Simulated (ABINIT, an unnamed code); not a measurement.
Planning a run of ABINIT 10.8.3.22 (patched build) on BaZrO3 (Pm-3m). The input:

```
acell 3*1.0 Angstrom
rprim 
  4.191340000000 0.000000000000 0.000000000000
  0.000000000000 4.191340000000 0.000000000000
  0.000000000000 0.000000000000 4.191340000000
ntypat 3
znucl 56 40 8
natom 5
typat 1 2 3 3 3
xred 
  0.000000000000 0.000000000000 0.000000000000
  0.500000000000 0.500000000000 0.500000000000
  0.000000000000 0.500000000000 0.500000000000
  0.500000000000 0.000000000000 0.500000000000
  0.500000000000 0.500000000000 0.000000000000
pp_dirpath "pseudos"
pseudos "Ba.upf, Zr.upf, O.upf"
ecut 36
ngkpt 6 6 6
nshiftk 1
shiftk 0 0 0
kptopt 1
chksymbreak 0
nband 26
occopt 1
tolvrs 1e-10
nstep 60
prtwf 0
optforces 0
optstress 0
indata_prefix "in"
outdata_prefix "out"
tmpdata_prefix "tmp"
```

```sh
abinit run.abi > log
```

**Question.** How long will it take on 1 MPI rank of Arm Neoverse V1, shared host, and how much memory?

It took 1.9 min; on shared hardware allow 58 s to 3.9 min. Peak host memory was 0.12 GiB.

[Paths, hosts, dates, memory and timing lines, banners, echoed tables and standing remarks are left out of the program output.]

[Logs are printed without paths, hosts, clocks, repeated set-up lines and the standing remarks that a program may print on its own settings, such as how far it seeks lower states.]

[Runs of the session that timed out or met a known fault of the program may be left out.]

[Hosts, paths, dates, database ids (printed as entryN), source tags and the programs' standing remarks are cut or masked in the printed files.]

[G0W0 gaps are taken among the corrected bands and points alone; a level outside them can change the order at an edge.]

[Where the unnamed code stands beside ABINIT at settings called matched, ABINIT's density can come from a denser mesh and the files from another edition; pairs whose starting gaps differed by over 0.03 eV were left out, so agreement reads better than it is.]
